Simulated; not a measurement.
## Ti (P6_3/mmc, 2 atoms in the cell): free strain along c against strain, fitted and tested on a withheld row

System: Ti (P6_3/mmc, 2 atoms in the cell), 2 Ti in the cell. From the study “Ti (P6_3/mmc, 2 atoms in the cell): modes against biaxial strain in the (0001) plane, that of a and b”.

Method: DFT LDA, scalar-relativistic, plane waves, PAW; PAW set soft_1. Settings shared by all rows: cutoff 420 eV. The PAW files were made for PBE; the program adapts parts of them to the functional of the run, but their partial waves stay those of PBE, an approximation that was not tested in this session. Only the zone centre was solved, so an instability at another wavevector cannot show here.

Stress is positive in compression; energies are extrapolated to zero smearing, and E0 is that at rest; the edges not held and the atoms are relaxed in each cell; all runs use 18×18×12 k points and Methfessel-Paxton smearing of 0.2 eV.

Results; the value marked ? is withheld:

```csv
strain (%),free strain along c (%)
-4,4.127
-3,2.923
-2,1.868
-1,?
0,0.000
1,-0.876
2,-1.710
3,-2.550
4,-3.445
```

Q: What free strain along c should the row at strain = -1 % hold? Fit a suitable law to the other rows.

**Law.** A free edge answers a strain in proportion at first, so a cubic holds the ratio and its change. In symbols, y = c0 + c1 x + c2 x² + c3 x³, both in %, with free strain along c in %.

**Fit.** Least squares on 8 rows gives c0 = -0.0089385, c1 = -0.87485, c2 = 0.021827 and c3 = -0.0044356.

```csv
strain (%),computed,fit,computed − fit
-4,4.127,4.1236,0.0034
-3,2.923,2.9318,-0.0088
-2,1.868,1.8636,0.0044
0,0.000,-0.0089,0.0089
1,-0.876,-0.8664,-0.0096
2,-1.710,-1.7068,-0.0032
3,-2.550,-2.5568,0.0068
4,-3.445,-3.4430,-0.0020
```

At zero strain the ratio is −c1 = 0.875, the biaxial relaxation ratio of this plane.

**Prediction.** At strain = -1 % the law predicts 0.8922 %. The computed value is 0.910 %, 0.0178 above the prediction (2.0 % of it). The row lies between fitted rows, so this is an interpolation. The miss is 2.7 times the rms residual of the fit, 0.0065.

Wall times in the study that this comes from, which may hold more runs than are used here (LDA, Ti, 2 atoms, cutoff 420 eV), all on 4 threads of Intel Xeon at 2.50GHz (Skylake/Cascade Lake), shared host:

| run | k-mesh | runs | wall time |
| --- | --- | --- | --- |
| cell relaxation | 9×9×4 | 1 | 6.7 s |
| cell relaxation | 18×18×10 | 1 | 19 s |
| cell relaxation | 18×18×12 | 9 | 15 to 21 s each |
| DFPT phonons | 18×18×12 | 9 | 52 to 63 s each |

[Logs are printed without paths, hosts, clocks, repeated set-up lines and the standing remarks that a program may print on its own settings, such as how far it seeks lower states.]

[Hosts, paths, dates, database ids (printed as entryN), source tags and the programs' standing remarks are cut or masked in the printed files.]
